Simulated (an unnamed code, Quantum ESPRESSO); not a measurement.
# Quantum ESPRESSO and the unnamed code on the carriers of BeS

Wanted: the same band-edge quantities of BeS from two programs at one cell.

Calculated with Quantum ESPRESSO 7.5 and the unnamed code; DFT LDA, scalar-relativistic, plane waves, PseudoDojo norm-conserving pseudopotentials.

The database entry behind the starting cell differs from later determinations by our own check (0.1 to 0.3 % short, probably kX units), so it need not match the best structure at ambient conditions.

## Step 1: Starting point

It takes space group F-43m (No. 216, cubic). The conventional cell has a = 4.796 Å, b = 4.796 Å, c = 4.796 Å, α = 90.00°, β = 90.00°, γ = 90.00°. Nearest to Be lie 4 S at 2.08 Å. Nearest to S lie 4 Be at 2.08 Å. Farther neighbours and most contacts between anions are not listed.

## Step 2: Ground state, Quantum ESPRESSO

The self-consistent density of the unstrained cell, on which its band runs build.

The input, scf.in:

```
&control
   calculation = 'scf'
   prefix = 'x'
   outdir = './tmp'
   pseudo_dir = './pseudo'
   tprnfor = .true.
   tstress = .true.
/
&system
   ibrav = 0
   nat = 2
   ntyp = 2
   ecutwfc = 88.0
   occupations = 'fixed'
   nbnd = 7
/
&electrons
   conv_thr = 1.0d-12
   mixing_beta = 0.7
   electron_maxstep = 100
/
ATOMIC_SPECIES
 Be      9.0122  Be.upf
 S      32.0600  S.upf
CELL_PARAMETERS angstrom
     0.000000000    2.397874952    2.397874952
     2.397874952    0.000000000    2.397874952
     2.397874952    2.397874952    0.000000000
ATOMIC_POSITIONS crystal
 Be     0.000000000   0.000000000   0.000000000
 S      0.250000000   0.250000000   0.250000000
K_POINTS automatic
 8 8 8 0 0 0
```

Command:

```bash
$ OMP_NUM_THREADS=1 mpirun -n 4 pw.x -nk 4 -in scf.in > scf.out
```

Log:

```text
Program PWSCF v.7.5

     This program is part of the open-source Quantum ESPRESSO suite
     for quantum simulation of materials; please cite
         "P. Giannozzi et al., J. Phys.:Condens. Matter 21 395502 (2009);
         "P. Giannozzi et al., J. Phys.:Condens. Matter 29 465901 (2017);
         "P. Giannozzi et al., J. Chem. Phys. 152 154105 (2020);
     in publications or presentations arising from this work. More details at

     Message from routine setup:
     using ibrav=0 with symmetry is DISCOURAGED, use correct ibrav instead

     G-vector sticks info
     --------------------
     sticks:   dense  smooth     PW     G-vecs:    dense   smooth      PW
     Sum        1003    1003    301                20827    20827    3479

     Using Slab Decomposition

     bravais-lattice index     =            0
     lattice parameter (alat)  =       6.4083  a.u.
     unit-cell volume          =     186.0828 (a.u.)^3
     number of atoms/cell      =            2
     number of atomic types    =            2
     number of electrons       =        10.00
     number of Kohn-Sham states=            7
     kinetic-energy cutoff     =      88.0000  Ry
     charge density cutoff     =     352.0000  Ry
     scf convergence threshold =      1.0E-12
     mixing beta               =       0.7000
     number of iterations used =            8  plain     mixing
     Exchange-correlation= SLA  PW   NOGX NOGC
                           (   1   4   0   0   0   0   0)

     celldm(1)=   6.408264  celldm(2)=   0.000000  celldm(3)=   0.000000
     celldm(4)=   0.000000  celldm(5)=   0.000000  celldm(6)=   0.000000

     crystal axes: (cart. coord. in units of alat)
               a(1) = (   0.000000   0.707107   0.707107 )
               a(2) = (   0.707107   0.000000   0.707107 )
               a(3) = (   0.707107   0.707107   0.000000 )

     reciprocal axes: (cart. coord. in units 2 pi/alat)
               b(1) = ( -0.707107  0.707107  0.707107 )
               b(2) = (  0.707107 -0.707107  0.707107 )
               b(3) = (  0.707107  0.707107 -0.707107 )

     PseudoPot. # 1 for Be read from file:
     ./pseudo/Be.upf
     Pseudo is Norm-conserving, Zval =  4.0
     Using radial grid of 1358 points,  4 beta functions with:
                l(1) =   0
                l(2) =   0
                l(3) =   1
                l(4) =   1

     PseudoPot. # 2 for S  read from file:
     ./pseudo/S.upf
     Pseudo is Norm-conserving + core correction, Zval =  6.0
     Using radial grid of 1132 points,  6 beta functions with:
                l(1) =   0
                l(2) =   0
                l(3) =   1
                l(4) =   1
                l(5) =   2
                l(6) =   2

     atomic species   valence    mass     pseudopotential
     Be                4.00     9.01220     Be( 1.00)
     S                 6.00    32.06000     S ( 1.00)

     24 Sym. Ops. (no inversion) found

   Cartesian axes

     site n.     atom                  positions (alat units)
         1        Be     tau(   1) = (   0.0000000   0.0000000   0.0000000  )
         2        S      tau(   2) = (   0.3535534   0.3535534   0.3535534  )

     number of k points=    29
                       cart. coord. in units 2pi/alat
        k(    1) = (   0.0000000   0.0000000   0.0000000), wk =   0.0039062
        k(    2) = (   0.0883883   0.0883883  -0.0883883), wk =   0.0312500
        k(    3) = (   0.1767767   0.1767767  -0.1767767), wk =   0.0312500
        k(    4) = (   0.2651650   0.2651650  -0.2651650), wk =   0.0312500
        k(    5) = (  -0.3535534  -0.3535534   0.3535534), wk =   0.0156250
        k(    6) = (   0.1767767   0.0000000   0.0000000), wk =   0.0234375
        k(    7) = (   0.2651650   0.0883883  -0.0883883), wk =   0.0937500
        k(    8) = (   0.3535534   0.1767767  -0.1767767), wk =   0.0937500
        k(    9) = (  -0.2651650  -0.4419417   0.4419417), wk =   0.0937500
        k(   10) = (  -0.1767767  -0.3535534   0.3535534), wk =   0.0937500
        k(   11) = (  -0.0883883  -0.2651650   0.2651650), wk =   0.0937500
        k(   12) = (   0.0000000  -0.1767767   0.1767767), wk =   0.0468750
        k(   13) = (   0.3535534   0.0000000   0.0000000), wk =   0.0234375
        k(   14) = (   0.4419417   0.0883883  -0.0883883), wk =   0.0937500
        k(   15) = (  -0.1767767  -0.5303301   0.5303301), wk =   0.0937500
        k(   16) = (  -0.0883883  -0.4419417   0.4419417), wk =   0.0937500
[...]
k(   22) = (   0.3535534   0.1767767   0.0000000), wk =   0.0937500
        k(   23) = (  -0.2651650  -0.4419417   0.6187184), wk =   0.1875000
        k(   24) = (  -0.1767767  -0.3535534   0.5303301), wk =   0.0937500
        k(   25) = (  -0.1767767  -0.5303301   0.7071068), wk =   0.0937500
        k(   26) = (  -0.0883883  -0.4419417   0.6187184), wk =   0.1875000
        k(   27) = (   0.0000000  -0.3535534   0.5303301), wk =   0.0937500
        k(   28) = (  -0.7071068   0.1767767  -0.0000000), wk =   0.0468750
        k(   29) = (  -0.7071068   0.3535534   0.0000000), wk =   0.0234375

     Dense  grid:    20827 G-vectors     FFT dimensions: (  40,  40,  40)

     Initial potential from superposition of free atoms

     starting charge       9.9998, renormalised to      10.0000
     Starting wfcs are    6 randomized atomic wfcs +    1 random wfcs

     per-process dynamical memory:    19.4 Mb

     Self-consistent Calculation

     iteration #  1     ecut=    88.00 Ry     beta= 0.70
     Davidson diagonalization with overlap
     ethr =  1.00E-02,  avg # of iterations =  5.7

     Threshold (ethr) on eigenvalues was too large:
     Diagonalizing with lowered threshold

     Davidson diagonalization with overlap
     ethr =  4.63E-04,  avg # of iterations =  2.9

     total energy              =     -49.93807549 Ry
     estimated scf accuracy    <       0.04814208 Ry

     iteration #  2     ecut=    88.00 Ry     beta= 0.70
     Davidson diagonalization with overlap
     ethr =  4.81E-04,  avg # of iterations =  1.9

     total energy              =     -49.94207507 Ry
     estimated scf accuracy    <       0.00211516 Ry

     iteration #  3     ecut=    88.00 Ry     beta= 0.70
     Davidson diagonalization with overlap
     ethr =  2.12E-05,  avg # of iterations =  4.3

     total energy              =     -49.94243912 Ry
     estimated scf accuracy    <       0.00015108 Ry

     iteration #  4     ecut=    88.00 Ry     beta= 0.70
     Davidson diagonalization with overlap
     ethr =  1.51E-06,  avg # of iterations =  5.0

     total energy              =     -49.94246204 Ry
     estimated scf accuracy    <       0.00000351 Ry

     iteration #  5     ecut=    88.00 Ry     beta= 0.70
     Davidson diagonalization with overlap
     ethr =  3.51E-08,  avg # of iterations =  2.9

     total energy              =     -49.94246271 Ry
     estimated scf accuracy    <       0.00000017 Ry

     iteration #  6     ecut=    88.00 Ry     beta= 0.70
     Davidson diagonalization with overlap
     ethr =  1.65E-09,  avg # of iterations =  2.4

     total energy              =     -49.94246277 Ry
     estimated scf accuracy    <       0.00000002 Ry

     iteration #  7     ecut=    88.00 Ry     beta= 0.70
     Davidson diagonalization with overlap
     ethr =  2.41E-10,  avg # of iterations =  2.0

     total energy              =     -49.94246277 Ry
     estimated scf accuracy    <          2.1E-10 Ry

     iteration #  8     ecut=    88.00 Ry     beta= 0.70
     Davidson diagonalization with overlap
     ethr =  2.11E-12,  avg # of iterations =  4.6

     total energy              =     -49.94246277 Ry
     estimated scf accuracy    <          4.2E-11 Ry

     iteration #  9     ecut=    88.00 Ry     beta= 0.70
     Davidson diagonalization with overlap
     ethr =  4.20E-13,  avg # of iterations =  1.9

     total energy              =     -49.94246277 Ry
     estimated scf accuracy    <          4.0E-12 Ry

     iteration # 10     ecut=    88.00 Ry     beta= 0.70
     Davidson diagonalization with overlap
     ethr =  1.00E-13,  avg # of iterations =  2.0

     End of self-consistent calculation

          k = 0.0000 0.0000 0.0000 (  2637 PWs)   bands (ev):

   -91.5171  -8.1386   5.7563   5.7563   5.7563  11.2678  11.2679

          k = 0.0884 0.0884-0.0884 (  2634 PWs)   bands (ev):

   -91.5171  -7.9525   4.4976   5.5424   5.5424  11.2576  11.6404

          k = 0.1768 0.1768-0.1768 (  2596 PWs)   bands (ev):

   -91.5170  -7.4370   2.3054   5.1214   5.1214  11.2526  12.1974

          k = 0.2652 0.2652-0.2652 (  2590 PWs)   bands (ev):

   -91.5170  -6.7730   0.4633   4.7859   4.7859  11.2348  12.2465

          k =-0.3536-0.3536 0.3536 (  2608 PWs)   bands (ev):

   -91.5170  -6.4204  -0.3008   4.6642   4.6642  11.2232  12.1610

          k = 0.1768 0.0000 0.0000 (  2633 PWs)   bands (ev):

   -91.5171  -7.8906   4.7655   5.1233   5.1233  10.7956  12.2663

          k = 0.2652 0.0884-0.0884 (  2604 PWs)   bands (ev):

   -91.5170  -7.4838   3.0041   4.6249   4.8562  10.9009  12.6054

          k = 0.3536 0.1768-0.1768 (  2576 PWs)   bands (ev):

   -91.5170  -6.8551   1.1053   4.3288   4.3741  11.1583  12.6612

          k =-0.2652-0.4419 0.4419 (  2582 PWs)   bands (ev):

   -91.5170  -6.3544  -0.0283   3.9396   4.3308  11.2841  12.5412

          k =-0.1768-0.3536 0.3536 (  2595 PWs)   bands (ev):

   -91.5170  -6.4749   0.2225   3.7471   4.6180  11.5700  12.5325

          k =-0.0884-0.2652 0.2652 (  2604 PWs)   bands (ev):

   -91.5170  -7.0775   1.6770   3.8944   5.0893  11.8251  12.4304

          k = 0.0000-0.1768 0.1768 (  2605 PWs)   bands (ev):

   -91.5171  -7.6554   3.4666   4.5243   5.5140  11.6450  11.8396

          k = 0.3536 0.0000 0.0000 (  2610 PWs)   bands (ev):

   -91.5170  -7.2042   2.9430   4.0417   4.0417  10.0092  12.2431

          k = 0.4419 0.0884-0.0884 (  2590 PWs)   bands (ev):

   -91.5170  -6.6832   1.6898   3.4668   3.6886  10.0286  12.0255

          k =-0.1768-0.5303 0.5303 (  2587 PWs)   bands (ev):

   -91.5170  -6.1727   0.6438   2.7022   3.6787  10.2951  13.4202

          k =-0.0884-0.4419 0.4419 (  2588 PWs)   bands (ev):

   -91.5170  -6.0932   0.5109   2.2196   4.0095  10.7462  14.4653

          k = 0.0000-0.3536 0.3536 (  2582 PWs)   bands (ev):

[...]
k = 0.5303-0.0000 0.0000 (  2594 PWs)   bands (ev):

[...]
k =-0.0884-0.6187 0.6187 (  2591 PWs)   bands (ev):

[...]
k = 0.0000-0.5303 0.5303 (  2586 PWs)   bands (ev):

[...]
k =-0.7071 0.0000 0.0000 (  2586 PWs)   bands (ev):

[...]
k = 0.3536 0.1768 0.0000 (  2601 PWs)   bands (ev):

   -91.5170  -7.0141   2.0796   3.4866   4.5702  11.1262  12.9384

          k =-0.2652-0.4419 0.6187 (  2598 PWs)   bands (ev):

   -91.5170  -6.4268   0.8494   2.9424   4.0664  11.5978  12.4685

          k =-0.1768-0.3536 0.5303 (  2600 PWs)   bands (ev):

   -91.5170  -6.1267   0.2555   2.8534   3.8030  11.6567  12.2896

          k =-0.1768-0.5303 0.7071 (  2596 PWs)   bands (ev):

   -91.5170  -6.2170   1.1404   2.7213   3.1935  10.2956  11.9031

          k =-0.0884-0.4419 0.6187 (  2592 PWs)   bands (ev):

   -91.5170  -5.8992   0.9019   1.9292   2.9964  10.9373  13.2253

          k = 0.0000-0.3536 0.5303 (  2597 PWs)   bands (ev):

   -91.5170  -6.0032   0.9555   1.7790   3.4140  11.5463  13.2364

          k =-0.7071 0.1768-0.0000 (  2590 PWs)   bands (ev):

   -91.5170  -5.8122   0.7998   2.4607   2.5387   9.8879  11.5792

          k =-0.7071 0.3536 0.0000 (  2580 PWs)   bands (ev):

   -91.5170  -5.7795   1.3880   1.6482   2.1856  12.0847  14.7204

     highest occupied, lowest unoccupied level (ev):     5.7563    8.5869

!    total energy              =     -49.94246277 Ry
     estimated scf accuracy    <          1.2E-13 Ry

     The total energy is the sum of the following terms:
     one-electron contribution =     -15.75384954 Ry
     hartree contribution      =       7.43164415 Ry
     xc contribution           =     -11.06565846 Ry
     ewald contribution        =     -30.55459891 Ry

     convergence has been achieved in  10 iterations

     Forces acting on atoms (cartesian axes, Ry/au):

     atom    1 type  1   force =    -0.00000000    0.00000000    0.00000000
     atom    2 type  2   force =     0.00000000   -0.00000000   -0.00000000

     Total force =     0.000000     Total SCF correction =     0.000000

     Computing stress (Cartesian axis) and pressure

          total   stress  (Ry/bohr**3)                   (kbar)     P=       -0.08
  -0.00000057  -0.00000000  -0.00000000           -0.08       -0.00       -0.00
  -0.00000000  -0.00000057  -0.00000000           -0.00       -0.08       -0.00
  -0.00000000  -0.00000000  -0.00000057           -0.00       -0.00       -0.08

     Writing all to output data dir ./tmp/x.save/ :
     XML data file, charge density, pseudopotentials, collected wavefunctions

   JOB DONE.
```

Elapsed: 3.7 s, on 4 MPI ranks of Arm Neoverse V2, shared host; peak memory 0.08 GiB; 14 s of CPU time.

This step gave:

```
free energy                  : -679.5018 eV
energy per atom              : -339.7509 eV
volume per atom              : 13.79 Å³
pressure                     : -0.008 GPa
gap on the ground-state mesh : 2.831 eV
```

At this level the gap is 2.83 eV on the k-mesh of the self-consistent run, which can miss the band edges.

(Part 1 of 4 ends here.)

[Launcher and loader lines and one remark on files are left out of these logs.]

[Logs are printed without paths, hosts, clocks, repeated set-up lines and the standing remarks that a program may print on its own settings, such as how far it seeks lower states.]

[Hosts, paths, dates, database ids (printed as entryN), source tags and the programs' standing remarks are cut or masked in the printed files.]
